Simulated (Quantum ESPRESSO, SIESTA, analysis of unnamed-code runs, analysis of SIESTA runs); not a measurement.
# V_F in MgF2 (P4_2/mnm): how far do the levels depend on the basis, the mesh and the program? (SIESTA and Quantum ESPRESSO), part 3 of 6

Question: at which Fermi levels does V_F in MgF2 (P4_2/mnm) change its charge, and how much of the answer depends on the basis, the mesh and the program? The model is a cell of 72 host atoms with 1 F taken out.

SIESTA and Quantum ESPRESSO ; SIESTA numerical-orbital DFT, PBEsol, DZP basis, PseudoDojo 0.4.1 potentials converted to PSML; charged supercells in a uniform background, point-charge correction with alignment at far sites.

So far. Step 2 (Band edges): The gap at this level is 6.66 eV. Step 3 (Relaxing each charge state): Against the host's sites the lattice moves most at charge −1 (0.26 Å); the smallest move among the states is 0.03 Å.

**4. Corrections and levels**

A charged cell interacts with its images and the background. The point-charge term, screened by the static dielectric constant, takes that out, and the potential far from the defect is aligned with the host's. Chemical potentials: F (F2 molecule) and Mg (hcp), run alike.

By state, in eV; the first energy still holds the atoms taken out or put in:

| charge | moment (μB) | energy over the host, electrons at the valence top | point-charge term | potential shift at far sites | its spread | correction |
| --- | --- | --- | --- | --- | --- | --- |
| −1 | 0 | 678.197 | 0.410 | 0.072 | 0.066 | 0.338 |
| 0 | 1 | 672.455 | 0.000 | - | - | 0.000 |
| +1 | 0 | 666.895 | 0.410 | -0.018 | 0.090 | 0.391 |

Potentials at atomic sites for charge −1, some of the atoms; distances and the model charge refer to the site on which the defect was built:

| atom | distance from that site (Å) | potential less the host's (eV) | point-charge model (eV) |
| --- | --- | --- | --- |
| Mg25 | 1.721 | 1.132 | 0.802 |
| F70 | 2.892 | 0.114 | 0.166 |
| F65 | 3.370 | -0.013 | 0.081 |
| F53 | 3.988 | 0.421 | -0.068 |
| F59 | 4.563 | -0.128 | -0.122 |
| Mg13 | 4.685 | -0.122 | -0.127 |
| F11 | 4.973 | -0.013 | -0.106 |
| F58 | 5.218 | -0.047 | -0.135 |
| Mg36 | 5.481 | -0.088 | -0.179 |
| F45 | 6.514 | 0.054 | -0.144 |
| F51 | 7.223 | 0.035 | -0.212 |

Over the charge states the far sites scatter by a standard deviation of up to 0.09 eV about the model once its mean shift is taken off, which is the uncertainty of the alignment.

Limit set by the element alone; other compounds of these elements are not counted. Chemical potentials from the elements' reference states: F 0.00 eV, Mg -11.12 eV. Formation energy by charge state (F-rich; gap 6.66 eV):

| charge | at valence top (eV) | at conduction bottom (eV) | correction included (eV) |
| --- | --- | --- | --- |
| +1 | 1.92 | 8.58 | 0.39 |
| 0 | 7.09 | 7.09 | 0.00 |
| −1 | 13.17 | 6.51 | 0.34 |

```csv
Fermi level (eV),lowest formation energy (eV)
0.00,1.92
0.60,2.52
1.21,3.13
1.81,3.73
2.42,4.34
3.02,4.94
3.63,5.55
4.24,6.16
4.84,6.76
5.45,7.09
6.05,7.09
6.66,6.51
```

Limit set by the element alone; other compounds of these elements are not counted. Chemical potentials from the elements' reference states: Mg 0.00 eV, F -5.56 eV. Formation energy by charge state (Mg-rich; gap 6.66 eV):

| charge | at valence top (eV) | at conduction bottom (eV) | correction included (eV) |
| --- | --- | --- | --- |
| +1 | -3.64 | 3.02 | 0.39 |
| 0 | 1.53 | 1.53 | 0.00 |
| −1 | 7.61 | 0.95 | 0.34 |

```tsv
Fermi level (eV)	lowest formation energy (eV)
0.00	-3.64
0.60	-3.03
1.21	-2.43
1.81	-1.82
2.42	-1.22
3.02	-0.61
3.63	0.00
4.24	0.60
4.84	1.21
5.45	1.53
6.05	1.53
6.66	0.95
```

So at this level: (+1/0) at 5.17 eV (5.56 without the correction) and (0/−1) at 6.08 eV (5.74 without the correction), in a gap of 6.66 eV.

**5. SIESTA, PBEsol, DZP, mesh 300 Ry, energy shift 0.02 Ry, with orbitals at the vacancy, k = ¼**

The orbitals' energy shift goes from 0.005 to 0.02 Ry on the same structures. A larger shift confines the orbitals more: the run is cheaper, and the tails that carry anions and vacancy electrons are cut.

Input file defect.fdf:

```
SystemName                      Mg24F47
SystemLabel                     defect
NumberOfSpecies                 3
NumberOfAtoms                   72
%block ChemicalSpeciesLabel
  1   12 Mg
  2    9 F
  3   -9 F_ghost
%endblock ChemicalSpeciesLabel
LatticeConstant                 1.0 Ang
%block LatticeVectors
     9.236844000     0.000000000     0.000000000
     0.000000000     9.236844000     0.000000000
     0.000000000     0.000000000     9.294456000
%endblock LatticeVectors
AtomicCoordinatesFormat         Fractional
%block AtomicCoordinatesAndAtomicSpecies
     0.250094513     0.249066348     0.166417593  1
    -0.001278142     0.001173020    -0.000143311  1
     0.347847490     0.346126556    -0.000123730  2
[... 6 atom lines left out ...]
     0.403413763     0.098843393     0.499997525  2
[... 5 atom lines left out ...]
     0.403101536     0.097934533     0.835647186  2
[... 9 atom lines left out ...]
    -0.000041789     0.500465094     0.332943316  1
[... 21 atom lines left out ...]
     0.748757801     0.251111202     0.831817914  1
[... 13 atom lines left out ...]
     0.847603684     0.848892977     0.333220793  2
[... 5 atom lines left out ...]
     0.847508305     0.848888322     0.666710564  2
[... 3 atom lines left out ...]
     0.402068390     0.597931610     0.500000000  3
%endblock AtomicCoordinatesAndAtomicSpecies
%block kgrid.MonkhorstPack
    1   0   0  0.25
    0   1   0  0.25
    0   0   1  0.25
%endblock kgrid.MonkhorstPack
XC.Functional                   GGA
XC.Authors                      PBEsol
PAO.BasisSize                   DZP
PAO.EnergyShift                 0.02 Ry
Mesh.Cutoff                     300 Ry
NetCharge                       -1.0
OccupationFunction              FD
ElectronicTemperature           0.01 eV
MaxSCFIterations                150
SCF.MustConverge                true
SCF.Mixer.Method                Pulay
SCF.Mixer.Weight                0.2
SCF.Mixer.History               10
SCF.DM.Tolerance                1.0e-4
SCF.H.Tolerance                 1.0e-3 eV
WriteForces                     true
Charge.Mulliken                 end
SaveRho                         true
SaveElectrostaticPotential      true
Charge.Hirshfeld                end
Charge.Voronoi                  end
```

Started as:

```
$ OMP_NUM_THREADS=1 siesta defect.fdf > defect.out
```

What it wrote:

```text
Version         : 5.4.2

                           ***********************
                           *  WELCOME TO SIESTA  *
                           ***********************

[...]
reinit: Reading from file defect.fdf

reinit: -----------------------------------------------------------------------
reinit: System Name: Mg24F47
reinit: -----------------------------------------------------------------------
reinit: System Label: defect
reinit: -----------------------------------------------------------------------

initatom: Reading input for the pseudopotentials and atomic orbitals ----------
Species number:   1 Atomic number:   12 Label: Mg
Species number:   2 Atomic number:    9 Label: F
Species number:   3 Atomic number:   -9 Label: F_ghost (floating PAOs)

[... pseudopotential checks and orbital generation ...]

prinput: Basis input

PAO.BasisType split

%block ChemicalSpeciesLabel
    1   12 Mg                      # Species index, atomic number, species label
    2    9 F                       # Species index, atomic number, species label
    3   -9 F_ghost                 # Species index, atomic number, species label
%endblock ChemicalSpeciesLabel

%block PAO.Basis                 # Define Basis set
# WARNING: This information might be incomplete!
Mg                    4                    # Species label, number of l-shells
 n=2   0   1                         # n, l, Nzeta
   2.178
   1.000
 n=3   0   2                         # n, l, Nzeta
   6.471      4.932
   1.000      1.000
 n=2   1   1                         # n, l, Nzeta
   2.393
   1.000
 n=3   1   1                         # n, l, Nzeta
   6.471
   1.000
F                     2                    # Species label, number of l-shells
 n=2   0   2                         # n, l, Nzeta
[...]
(Free)E + p*V (eV/cell)   -70250.3680
Target enthalpy (eV/cell)   -70189.1642
[...]
siesta: Final energy (eV):
siesta:  Band Struct. =  -15667.862265
siesta:       Kinetic =   43184.498901
siesta:       Hartree =   22980.356739
siesta:         Exch. =  -11386.502913
siesta:         Corr. =    -756.439842
siesta:   Exch.-corr. =  -12142.942755
siesta:  Ion-electron =  -90152.001322
siesta:       Ion-ion =  -34059.075812
siesta:         Total =  -70189.164248
siesta:         Fermi =      -1.003763
[...]
siesta: Atomic forces (eV/Ang):
siesta:      1    0.009089    0.001677    0.024079
siesta:      2   -0.000822   -0.000466    0.007345
siesta:      3   -0.097260   -0.090846   -0.000667
[...]
siesta:     71   -0.079297    0.089799   -0.001855
siesta:     72    0.043412   -0.046221   -0.000298
siesta: ----------------------------------------
siesta:    Tot    0.023844   -0.014285    0.002706
[...]
siesta: Stress tensor (static) (eV/Ang**3):
siesta:     0.081831   -0.002666   -0.000286
siesta:    -0.002666    0.081789   -0.000317
siesta:    -0.000286   -0.000317    0.067921
[...]
siesta: Cell volume =        792.996360 Ang**3
[...]
siesta: Pressure (static):
siesta:                Solid            Molecule  Units
siesta:          -0.00084060         -0.00086287  Ry/Bohr**3
siesta:          -0.07718039         -0.07922524  eV/Ang**3
siesta:        -123.65662491       -126.93282486  kBar
[...]
mulliken: Qtot =      570.000

Mulliken Atomic Populations:
Atom #   charge [q] valence [e]  Species
     1     0.593156    9.406844  Mg
     2     0.593886    9.406114  Mg
     3    -0.307587    7.307587  F
     4    -0.309856    7.309856  F
     5    -0.308328    7.308328  F
[...]
7     0.599390    9.400610  Mg
[...]
66     0.593141    9.406859  Mg
    67     0.338225    9.661775  Mg
[...]
70    -0.297312    7.297312  F
    71    -0.307140    7.307140  F
    72     6.937521    0.062479  F_ghost
 Total     6.000000

[...]
Job completed
```

On the kept structures the largest force at this level is 0.39 eV/Å, so they are not at rest here, and a relaxation would lower the states by unlike amounts.

The kept cell is not at rest at this level: the host stands at -13 GPa, against 0.0 GPa at the first level, which bears on gap and formation energies.

By state, in eV; the first energy still holds the atoms taken out or put in:

| charge | moment (μB) | energy over the host, electrons at the valence top | point-charge term | potential shift at far sites | its spread | correction |
| --- | --- | --- | --- | --- | --- | --- |
| −1 | 0 | 677.262 | 0.410 | 0.057 | 0.065 | 0.352 |
| 0 | 1 | 671.778 | 0.000 | - | - | 0.000 |
| +1 | 0 | 666.186 | 0.410 | -0.026 | 0.090 | 0.383 |

Against the first level the gap goes from 6.66 to 6.50 eV, and the level that moves most, (0/−1), from 6.08 to 5.84 eV; counted from the conduction bottom it moves by 0.09 eV, so it follows the conduction band more closely, by this count alone (no common zero is set between the two levels of method).

**6. SIESTA, PBEsol, DZP, mesh 300 Ry, energy shift 0.01 Ry, with orbitals at the vacancy, k = ¼**

The orbitals' energy shift goes from 0.005 to 0.01 Ry on the same structures. A larger shift confines the orbitals more: the run is cheaper, and the tails that carry anions and vacancy electrons are cut.

defect.fdf: that of step 5 with these lines changed.

```diff
@@ -43,3 +43,3 @@
 PAO.BasisSize                   DZP
-PAO.EnergyShift                 0.02 Ry
+PAO.EnergyShift                 0.01 Ry
 Mesh.Cutoff                     300 Ry
```

What it wrote:

```text
Version         : 5.4.2

                           ***********************
                           *  WELCOME TO SIESTA  *
                           ***********************

[...]
reinit: Reading from file defect.fdf

reinit: -----------------------------------------------------------------------
reinit: System Name: Mg24F47
reinit: -----------------------------------------------------------------------
reinit: System Label: defect
reinit: -----------------------------------------------------------------------

initatom: Reading input for the pseudopotentials and atomic orbitals ----------
Species number:   1 Atomic number:   12 Label: Mg
Species number:   2 Atomic number:    9 Label: F
Species number:   3 Atomic number:   -9 Label: F_ghost (floating PAOs)

[... pseudopotential checks and orbital generation ...]

prinput: Basis input

PAO.BasisType split

%block ChemicalSpeciesLabel
    1   12 Mg                      # Species index, atomic number, species label
    2    9 F                       # Species index, atomic number, species label
    3   -9 F_ghost                 # Species index, atomic number, species label
%endblock ChemicalSpeciesLabel

%block PAO.Basis                 # Define Basis set
# WARNING: This information might be incomplete!
Mg                    4                    # Species label, number of l-shells
 n=2   0   1                         # n, l, Nzeta
   2.336
   1.000
 n=3   0   2                         # n, l, Nzeta
   7.124      5.254
   1.000      1.000
 n=2   1   1                         # n, l, Nzeta
   2.599
   1.000
 n=3   1   1                         # n, l, Nzeta
   7.124
   1.000
F                     2                    # Species label, number of l-shells
 n=2   0   2                         # n, l, Nzeta
[...]
(Free)E + p*V (eV/cell)   -70253.3979
Target enthalpy (eV/cell)   -70233.6627
[...]
siesta: Final energy (eV):
siesta:  Band Struct. =  -16187.887482
siesta:       Kinetic =   42995.615662
siesta:       Hartree =   22844.071857
siesta:         Exch. =  -11356.194351
siesta:         Corr. =    -756.626404
siesta:   Exch.-corr. =  -12112.820756
siesta:  Ion-electron =  -90248.988423
siesta:       Ion-ion =  -33711.541084
siesta:         Total =  -70233.662744
siesta:         Fermi =      -2.788330
[...]
siesta: Atomic forces (eV/Ang):
siesta:      1    0.005771    0.003615    0.010290
siesta:      2   -0.010071    0.008072    0.005654
siesta:      3   -0.024979   -0.015940   -0.000880
[...]
siesta:     71   -0.017607    0.021310   -0.000505
siesta:     72    0.012919   -0.015020   -0.000056
siesta: ----------------------------------------
siesta:    Tot    0.026591   -0.020319    0.001253
[...]
siesta: Stress tensor (static) (eV/Ang**3):
siesta:     0.026530   -0.002805   -0.000076
siesta:    -0.002805    0.026597   -0.000115
siesta:    -0.000076   -0.000115    0.021534
[...]
siesta: Cell volume =        792.996360 Ang**3
[...]
siesta: Pressure (static):
siesta:                Solid            Molecule  Units
siesta:          -0.00027105         -0.00027737  Ry/Bohr**3
siesta:          -0.02488685         -0.02546669  eV/Ang**3
siesta:         -39.87312161        -40.80212839  kBar
[...]
mulliken: Qtot =      570.000

Mulliken Atomic Populations:
Atom #   charge [q] valence [e]  Species
     1     0.916096    9.083904  Mg
     2     0.916066    9.083934  Mg
     3    -0.467501    7.467501  F
     4    -0.470478    7.470478  F
     5    -0.469129    7.469129  F
[...]
7     0.932732    9.067268  Mg
[...]
66     0.915931    9.084069  Mg
    67     0.590767    9.409233  Mg
[...]
70    -0.457089    7.457089  F
    71    -0.467386    7.467386  F
    72     6.905794    0.094206  F_ghost
 Total     6.000000

[...]
Job completed
```

On the kept structures the largest force at this level is 0.12 eV/Å, so they are close to rest here too.

The kept cell is not at rest at this level: the host stands at -4 GPa, against 0.0 GPa at the first level, which bears on gap and formation energies.

By state, in eV; the first energy still holds the atoms taken out or put in:

| charge | moment (μB) | energy over the host, electrons at the valence top | point-charge term | potential shift at far sites | its spread | correction |
| --- | --- | --- | --- | --- | --- | --- |
| −1 | 0 | 677.940 | 0.410 | 0.066 | 0.066 | 0.344 |
| 0 | 1 | 672.258 | 0.000 | - | - | 0.000 |
| +1 | 0 | 666.691 | 0.410 | -0.022 | 0.090 | 0.387 |

Against the first level the gap goes from 6.66 to 6.62 eV, and the level that moves most, (0/−1), from 6.08 to 6.03 eV.

**7. SIESTA, PBEsol, DZP, mesh 300 Ry, energy shift 0.002 Ry, with orbitals at the vacancy, k = ¼**

The orbitals' energy shift goes from 0.005 to 0.002 Ry on the same structures. A smaller shift lets the orbitals reach further, at a higher cost; if the levels stay, the first range was enough.

defect.fdf: that of step 6 with these lines changed.

```diff
@@ -43,3 +43,3 @@
 PAO.BasisSize                   DZP
-PAO.EnergyShift                 0.01 Ry
+PAO.EnergyShift                 0.002 Ry
 Mesh.Cutoff                     300 Ry
```

What it wrote:

```text
Version         : 5.4.2

                           ***********************
                           *  WELCOME TO SIESTA  *
                           ***********************

[...]
reinit: Reading from file defect.fdf

reinit: -----------------------------------------------------------------------
reinit: System Name: Mg24F47
reinit: -----------------------------------------------------------------------
reinit: System Label: defect
reinit: -----------------------------------------------------------------------

initatom: Reading input for the pseudopotentials and atomic orbitals ----------
Species number:   1 Atomic number:   12 Label: Mg
Species number:   2 Atomic number:    9 Label: F
Species number:   3 Atomic number:   -9 Label: F_ghost (floating PAOs)

[... pseudopotential checks and orbital generation ...]

prinput: Basis input

PAO.BasisType split

%block ChemicalSpeciesLabel
    1   12 Mg                      # Species index, atomic number, species label
    2    9 F                       # Species index, atomic number, species label
    3   -9 F_ghost                 # Species index, atomic number, species label
%endblock ChemicalSpeciesLabel

%block PAO.Basis                 # Define Basis set
# WARNING: This information might be incomplete!
Mg                    4                    # Species label, number of l-shells
 n=2   0   1                         # n, l, Nzeta
   2.694
   1.000
 n=3   0   2                         # n, l, Nzeta
   8.582      5.778
   1.000      1.000
 n=2   1   1                         # n, l, Nzeta
   3.057
   1.000
 n=3   1   1                         # n, l, Nzeta
   8.582
   1.000
F                     2                    # Species label, number of l-shells
 n=2   0   2                         # n, l, Nzeta
[...]
(Free)E + p*V (eV/cell)   -70251.2896
Target enthalpy (eV/cell)   -70260.4865
[...]
siesta: Final energy (eV):
siesta:  Band Struct. =  -16765.248036
siesta:       Kinetic =   42957.040600
siesta:       Hartree =   22794.357021
siesta:         Exch. =  -11346.802234
siesta:         Corr. =    -756.892205
siesta:   Exch.-corr. =  -12103.694439
siesta:  Ion-electron =  -90699.764454
siesta:       Ion-ion =  -33208.425213
siesta:         Total =  -70260.486484
siesta:         Fermi =      -3.445608
[...]
siesta: Atomic forces (eV/Ang):
siesta:      1    0.003999   -0.003490   -0.000881
siesta:      2   -0.013353    0.011072    0.004710
siesta:      3    0.010995    0.016532   -0.000165
[...]
siesta:     71    0.008821   -0.010051   -0.001383
siesta:     72   -0.013024    0.012484    0.001013
siesta: ----------------------------------------
siesta:    Tot    0.010666   -0.006569    0.004648
[...]
siesta: Stress tensor (static) (eV/Ang**3):
siesta:    -0.011205   -0.003327   -0.000167
siesta:    -0.003327   -0.011072   -0.000207
siesta:    -0.000167   -0.000207   -0.012515
[...]
siesta: Cell volume =        792.996360 Ang**3
[...]
siesta: Pressure (static):
siesta:                Solid            Molecule  Units
siesta:           0.00012631          0.00013564  Ry/Bohr**3
siesta:           0.01159764          0.01245397  eV/Ang**3
siesta:          18.58146833         19.95346351  kBar
[...]
mulliken: Qtot =      570.000

Mulliken Atomic Populations:
Atom #   charge [q] valence [e]  Species
     1     1.447695    8.552305  Mg
     2     1.442982    8.557018  Mg
     3    -0.727577    7.727577  F
     4    -0.730272    7.730272  F
     5    -0.729844    7.729844  F
[...]
7     1.478283    8.521717  Mg
[...]
66     1.447818    8.552182  Mg
    67     0.939059    9.060941  Mg
[...]
70    -0.714746    7.714746  F
    71    -0.727579    7.727579  F
    72     6.883557    0.116443  F_ghost
 Total     6.000000

[...]
Job completed
```

On the kept structures the largest force at this level is 0.10 eV/Å, so they are close to rest here too.

By state, in eV; the first energy still holds the atoms taken out or put in:

| charge | moment (μB) | energy over the host, electrons at the valence top | point-charge term | potential shift at far sites | its spread | correction |
| --- | --- | --- | --- | --- | --- | --- |
| −1 | 0 | 678.287 | 0.410 | 0.075 | 0.066 | 0.335 |
| 0 | 1 | 672.554 | 0.000 | - | - | 0.000 |
| +1 | 0 | 666.989 | 0.410 | -0.014 | 0.090 | 0.395 |

Against the first level the gap goes from 6.66 to 6.66 eV, and the level that moves most, (0/−1), from 6.08 to 6.07 eV.

[end of part 3 of 6]

[Logs are printed without paths, hosts, clocks, repeated set-up lines and the standing remarks that a program may print on its own settings, such as how far it seeks lower states.]

[Hosts, paths, dates, database ids (printed as entryN), source tags and the programs' standing remarks are cut or masked in the printed files.]

[For some hosts the program warned that the k-mesh of the response run may be too coarse for force constants and the static dielectric constant; such warnings are not shown here.]

[Charge tables in the logs are Mulliken or Hirshfeld populations, whose sizes and signs can differ; where basis functions stand at a vacancy, SIESTA counts their charge against the missing atom's valence.]

[In relaxation paths of CP2K, step 0 can be the structure after the first move, since the trajectory file begins there, and the last row can be the final structure solved once more.]

[This study's Quantum ESPRESSO runs used version 7.5.]
